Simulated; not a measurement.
# Bands by layer and vacuum level of monolayer H-MoS2, part 2 of 3

How far below the vacuum do the levels of monolayer H-MoS2 lie, and where along the normal do they sit?

What experiments report for this system:
- Band energy, valence band maximum at K above that at Gamma: 0.16 eV (scanning tunnelling spectroscopy; monolayer grown on HOPG; 77 K; Difference of STS thresholds assigned to K and Gamma; monolayer on graphite). “Determination of band alignment in the single-layer MoS2/WSe2 heterojunction”, 2015, pmc:4518320.
- Spin–orbit splitting, valence band splitting at K: 144 meV (ARPES, EDC fit, hv=31 eV; MBE-grown epitaxial monolayer islands on graphene/Ir(111); 20 K; From a fit to the energy distribution curve at K; supported on graphene/Ir(111)). “Narrow photoluminescence peak of epitaxial MoS2 on graphene/Ir(111)”, 2018, arxiv:1809.01886.
- Band energy, valence band maximum at Gamma relative to Fermi level, monolayer: -1.68 eV (ARPES; CVD monolayer flake transferred onto epitaxial graphene on SiC; 300 K; Referenced to the Fermi level, so depends on doping and band alignment with the graphene/SiC substrate). “Large area molybdenum disulphide- epitaxial graphene vertical Van der Waals heterostructures”, 2016, pmc:4894673.

DFT, r2SCAN, plane-wave PAW, default files, scalar-relativistic (the session's first sound run).

So far, gap on the k-mesh (eV): step 2 (the crystal that the slab is cut from) 1.18; step 3 (relaxation) 1.67.

## (4) Bands by layer (continued)

Peaks of A(k,E) at the labelled points: for each region the eleven nearest the zero at most, each over 6 % of that point's highest, and the highest may be left out; weight and spread sum the levels within three half widths or 0.3 eV, so near peaks share levels. Peaks of the spectral function, the first 40 of 73 rows:

```
point  weight on  E (eV)  A (1/eV)  weight near the peak  rms spread of levels (eV)
    K      total   -5.71     1.742                     1                          0
    K      total   -4.85     1.944                     2                      0.282
    K      total   -4.29     2.088                     3                      0.434
    K      total   -3.81     2.033                     2                      0.249
    K      total   -3.07     1.892                     1                          0
    K      total   -2.33     1.783                     1                          0
    K      total   -0.09     1.657                     1                          0
    K      total    1.67      1.67                     1                          0
    K      total    3.27     1.918                     2                      0.224
    K      total    3.69     1.918                     2                      0.224
    K        top   -5.71     0.429                 0.241                          0
    K        top   -4.85     0.617                 0.612                      0.281
    K        top   -4.29     0.597                 0.869                      0.435
    K        top   -3.81     0.547                 0.542                      0.248
    K        top   -3.07     0.706                 0.393                          0
    K        top   -2.33     0.516                 0.285                          0
    K        top   -0.09     0.154                 0.089                          0
    K        top    1.67     0.087                 0.046                          0
    K        top    3.27     0.421                 0.349                      0.206
    K        top    3.67     0.244                 0.349                      0.206
    K     middle   -5.71     0.496                 0.292                          0
    K     middle   -4.85     0.299                 0.374                      0.266
    K     middle   -4.27     0.532                 0.781                      0.389
    K     middle   -3.79     0.737                 0.656                      0.241
    K     middle   -3.07     0.206                 0.065                          0
    K     middle   -2.33     0.511                 0.295                          0
    K     middle   -0.09     1.249                 0.766                          0
    K     middle    1.67     1.239                 0.751                          0
    K     middle    3.29      0.96                 1.161                      0.219
    K     middle    3.71      1.27                 1.161                      0.219
    Γ      total   -5.91     1.621                     1                          0
    Γ      total   -2.87     3.366                     2                          0
    Γ      total   -1.75      4.21                     3                      0.091
    Γ      total   -0.01       1.7                     1                          0
    Γ      total    2.93     4.535                     4                      0.131
    Γ      total    3.09     4.537                     4                      0.131
    Γ        top   -5.91     0.349                 0.216                          0
    Γ        top   -2.87      0.42                 0.236                          0
    Γ        top   -1.79     0.909                 0.684                      0.096
    Γ        top   -0.01      0.33                 0.193                          0
```

The DOS has structure finer than the step of the table below, so its rows give means over 1 eV, whole bins alone (the curve runs from -16.6 to 6.81 eV). Peaks (eV: height): total -12.8: 4.86, -4.1: 5.43, -3.4: 5.52, 2.3: 5.33; S 3p -5.3: 2.43, -4.1: 3.36, -3.4: 3.48, -1.8: 2.87; Mo 4d -3.4: 1.82, -0.9: 2.12, 2.3: 3.61, 2.6: 2.85; S 3s -12.8: 3.92; Mo 5p* 6.4: 0.926.

* holds the states left over by the projection beside any projected weight of its own. Table of DOS by E, zero at the valence-band maximum; means over each step; values in states/eV/cell:

```
E (eV)    total     S 3p    Mo 4d     S 3s   Mo 5p*    Mo 5s
   -16        0        0        0        0        0        0
   -15    0.175  0.00392   8.7e-4   0.0999   5.3e-4   0.0696
   -14    0.650   0.0253   0.0176    0.436  0.00648    0.164
   -13     3.11   0.0706    0.392     2.54   0.0293   0.0756
   -12   0.0620   4.2e-4   0.0120   0.0494   1.3e-4   3.1e-5
   -11        0        0        0        0        0        0
   -10        0        0        0        0        0        0
    -9        0        0        0        0        0        0
    -8        0        0        0        0        0        0
    -7        0        0        0        0        0        0
    -6     1.14    0.700    0.332   0.0304   0.0196   0.0561
    -5     2.02     1.26    0.642   0.0412   0.0348   0.0352
    -4     2.66     1.63    0.727    0.172   0.0509   0.0787
    -3     2.52     1.53    0.909   0.0333   0.0437  0.00758
    -2     2.74     1.94    0.672   0.0646   0.0545  0.00716
    -1     2.32     1.20     1.01   0.0306   0.0518   0.0172
     0    0.613    0.167    0.424  0.00710   0.0117  0.00253
     1  0.00120   1.5e-4   9.6e-4        0   1.9e-5   6.6e-5
     2     2.08    0.629     1.36   0.0127   0.0559   0.0210
     3     3.31     1.17     1.89   0.0891    0.130   0.0325
     4     1.75    0.761    0.827   0.0656   0.0932   5.1e-4
     5    0.858    0.342    0.418   0.0646   0.0330        0
     6    0.308  0.00336  0.00335  0.00608    0.279   0.0159
```

This run's widths, added to any smearing of the DOS itself: Gaussian 0.2 eV, Lorentzian 0.1 eV. Table of intensity by binding energy, zero at the valence-band maximum; values in % of the maximum within 13 eV:

```
binding energy (eV)  40.8 eV  1486.7 eV  5414.7 eV
                 -1    0.814      0.390      0.151
                  0     21.1       8.96       3.23
                  1     71.9       33.4       12.3
                  2     57.5       34.5       13.8
                  3     47.3       23.4       8.45
                  4     69.8       44.4       22.3
                  5     31.7       18.0       7.24
                  6     17.5       10.5       4.84
                  7    0.726      0.429      0.204
                  8    0.346      0.229      0.131
                  9    0.240      0.193      0.136
                 10    0.223      0.233      0.196
                 11    0.321      0.431      0.408
                 12     1.30       1.99       1.97
                 13     48.8       84.1       85.7
                 14     4.94       12.2       13.8
                 15    0.746       1.96       2.31
                 16    0.140      0.233      0.239
```

Maxima picked by a test of local sharpness, so broad peaks and shoulders can be missing; peaks within 0.45 eV of a curve's cut are left out. Valence peaks, by row:

```
photon energy (eV)  binding energy (eV)  height (% of the maximum within 13 eV)  main shell  its share (%)
              40.8                12.77                                   63.85       Mo 4d          56.58
              40.8                5.368                                   77.91       Mo 4d          85.35
              40.8                4.668                                   25.34       Mo 4d           81.1
              40.8                4.068                                   75.75       Mo 4d          78.36
              40.8                3.418                                   93.53       Mo 4d          84.06
              40.8                2.768                                   46.23       Mo 4d          89.11
              40.8                2.268                                   56.59       Mo 4d          85.28
              40.8                1.968                                   57.87       Mo 4d          76.27
              40.8               0.8179                                     100       Mo 4d           95.2
              1487                14.12                                   12.71        S 3s          87.36
              1487                12.82                                     100        S 3s          85.79
              1487                5.368                                   40.49       Mo 4d          62.15
              1487                4.718                                   14.34       Mo 4d           53.3
              1487                4.068                                    48.1       Mo 4d           46.7
              1487                3.418                                   49.57       Mo 4d          60.03
              1487                1.918                                   35.48        S 3p          46.45
              1487               0.8179                                   42.69       Mo 4d          84.39
              5415                14.12                                   14.57        S 3s          84.02
              5415                12.82                                     100        S 3s          94.61
              5415                5.368                                   15.85       Mo 4d          53.72
              5415                4.068                                   24.08        S 3s          36.26
              5415                3.418                                   18.94       Mo 4d          53.17
              5415                1.918                                   14.23        S 3p          40.01
              5415               0.8179                                    15.6       Mo 4d          78.14
```

From the valence-band maximum. The planar mean, electrostatic potential by z:

```
z (Å)  planar mean, electrostatic potential (eV)
    0                                       6.10
    1                                       6.10
    2                                       6.10
    3                                       6.10
    4                                       6.10
    5                                       6.09
    6                                       5.67
    7                                      -3.29
    8                                      -6.70
    9                                      -18.3
   10                                      -6.38
   11                                      -4.91
   12                                       5.49
   13                                       6.08
   14                                       6.10
   15                                       6.10
   16                                       6.10
   17                                       6.10
```

The intensity has structure finer than the step of the table below, so its rows give means over 1 eV, whole bins alone (the curve runs from -16.6 to 1.41 eV). Peaks (eV: height): S K-beta -3.5: 95.6, -1.9: 99.8; S K-beta, E along x -5.3: 84.0, -3.4: 102; S K-beta, E along y -5.3: 84.0, -3.4: 102; S K-beta, E along z -4.0: 119, -1.7: 133; S L2,3 -12.9: 99.8.

Shapes are the site's partial DOS without matrix elements, which overweights lines from ligand s bands. The intensity by emission energy less the core level's binding energy, zero at the valence-band maximum; means over each step; values in % of the unpolarised maximum:

```
emission energy less the core level's binding energy (eV)  S K-beta  S K-beta, E along x  S K-beta, E along y  S K-beta, E along z  S L2,3  Mo L-beta2
                                                      -16     0.399                0.374                0.374                0.447   0.153        3.13
                                                      -15     0.789                0.667                0.667                 1.03    3.88        5.43
                                                      -14      1.97                 1.75                 1.75                 2.42    18.4        11.8
                                                      -13      3.20                 2.86                 2.86                 3.88    76.5        21.3
                                                      -12      1.32                 1.20                 1.20                 1.57    9.41        15.3
                                                      -11      1.01                0.996                0.996                 1.04   0.270        8.22
                                                      -10      1.27                 1.29                 1.29                 1.25   0.110        6.95
                                                       -9      1.85                 1.90                 1.90                 1.75  0.0634        8.21
                                                       -8      3.15                 3.30                 3.30                 2.85  0.0454        12.2
                                                       -7      7.91                 8.68                 8.68                 6.37  0.0518        23.1
                                                       -6      42.2                 47.4                 47.4                 31.7    1.06        51.0
                                                       -5      69.8                 75.8                 75.8                 57.9    1.75        76.2
                                                       -4      88.0                 79.7                 79.7                  105    5.63        91.7
                                                       -3      83.5                 91.1                 91.1                 68.2    1.28        98.6
                                                       -2      93.2                 83.0                 83.0                  114    2.12        92.0
                                                       -1      64.4                 49.9                 49.9                 93.4    1.10        91.7
                                                        0      19.4                 14.7                 14.7                 28.7   0.310        64.8
```

Broadened DOS, unweighted empty DOS against E, zero at the valence-band maximum; read off at these points:

```
E (eV)  broadened DOS, unweighted empty DOS (states/eV/cell)
 -0.94                                                     0
 -0.74                                                     0
 -0.44                                                     0
 -0.24                                                     0
 -0.04                                                     0
  0.06                                                     0
  0.26                                                     0
  0.56                                                     0
  0.76                                                1.9e-5
  1.06                                               0.00159
  1.26                                                0.0141
  1.46                                                0.0789
  1.76                                                 0.603
  1.96                                                  1.65
  2.26                                                  3.68
  2.46                                                  4.20
  2.56                                                  4.24
  2.76                                                  3.98
  2.96                                                  3.34
  3.26                                                  2.56
  3.46                                                  2.24
  3.76                                                  1.70
  3.96                                                  1.54
  4.16                                                  1.66
  4.46                                                  1.96
  4.66                                                  1.71
  4.96                                                 0.884
  5.16                                                 0.418
  5.46                                                0.0670
  5.66                                                0.0459
  5.96                                                 0.213
  6.16                                                 0.428
```

The spectra weight each projected shell by its atomic cross section (Dirac–Hartree–Slater) and angular factor, for unpolarised light with the analyser at 54.7° from the beam. Broadening, on top of any smearing of the DOS itself: a Gaussian of 0.2 eV and a Lorentzian of 0.1 eV plus 0 times the binding energy (full widths), Fermi edge at 20 K. Each atom is damped by exp[−depth/(λ cos θ)], θ = 30° from the normal, λ from the universal curve. Curves are cut 10 eV under the photon energy, above any shell that the free atom's threshold puts out of reach, or at the lower edge of the window: 16.6 eV at 40.8 eV, 16.6 eV at 1486.7 eV and 16.6 eV at 5414.7 eV. A star in tables and legends marks shells that hold the states left over by the projection (1.1 % of the filled ones), a stand-in for orbitals that the files don't project on. Dipole terms alone, which is rough above 3 keV; no background, satellites or final-state effects.

How the area divides among the shells (%):

```
shell  40.8 eV  1486.7 eV  5414.7 eV
 S 3s      7.9       34.3       60.7
 S 3p     12.4       21.6       12.0
Mo 5s      0.1        1.1        3.6
Mo 4d     79.5       42.8       23.2
```

Regions along c: top from 10.2 to 14.6 Å, middle from 8.3 to 9.8 Å.

States with weight above 0.08 nearest the zero at K of the zone, within the window kept, -6.1 to 4.0 eV (levels that the program groups as degenerate share a row):

```
E (eV)  weight, total  weight, top  weight, middle
 -5.71           1.00         0.24            0.29
 -4.85           1.00         0.33            0.12
 -4.29           1.00         0.28            0.25
 -3.79           1.00         0.26            0.41
 -3.06           1.00         0.39            0.07
 -2.32           1.00         0.28            0.29
 -0.09           1.00         0.09            0.77
  1.67           1.00         0.05            0.75
  3.26           1.00         0.24            0.46
  3.71           1.00         0.11            0.70
```

States with weight above 0.08 nearest the zero at Γ of the zone, within the window kept, -6.1 to 4.0 eV (levels that the program groups as degenerate share a row):

```
E (eV)  weight, total  weight, top  weight, middle
 -5.91           1.00         0.22            0.48
 -2.87           2.00         0.24            1.25
 -1.91           1.00         0.31            0.16
 -1.72           2.00         0.37            0.84
  0.00           1.00         0.19            0.42
  2.88           2.00         0.50            0.73
  3.15           2.00         0.60            0.68
```

States with weight above 0.08 nearest the zero at M of the zone, within the window kept, -6.1 to 4.0 eV (levels that the program groups as degenerate share a row):

```
E (eV)  weight, total  weight, top  weight, middle
 -6.07           1.00         0.29            0.23
 -5.02           1.00         0.34            0.15
 -4.31           1.00         0.23            0.44
 -3.44           1.00         0.21            0.37
 -2.02           1.00         0.32            0.23
 -1.18           1.00         0.32            0.17
 -0.70           1.00         0.16            0.53
  2.31           1.00         0.04            0.88
  2.84           1.00         0.07            0.75
```

The largest force component on a free atom is 0.008 eV/Å, so the atoms are at rest for these settings too.

Cost of the run (SCF, states at listed k-points, fields at the nuclei and DOS, r2SCAN, MoS2, 3 atoms, k-mesh 12×12×1, cutoff 500 eV): 21 s of wall time on 2 threads of Arm Neoverse V2, shared host.

(Part 2 of 3 ends here.)

[Logs are printed without paths, hosts, clocks, repeated set-up lines and the standing remarks that a program may print on its own settings, such as how far it seeks lower states.]

[Hosts, paths, dates, database ids (printed as entryN), source tags and the programs' standing remarks are cut or masked in the printed files.]

[Maps of the electrostatic potential energy from the program leave out the sawtooth potential of an applied field or a dipole correction, so their vacuum need not be flat; work functions include it.]
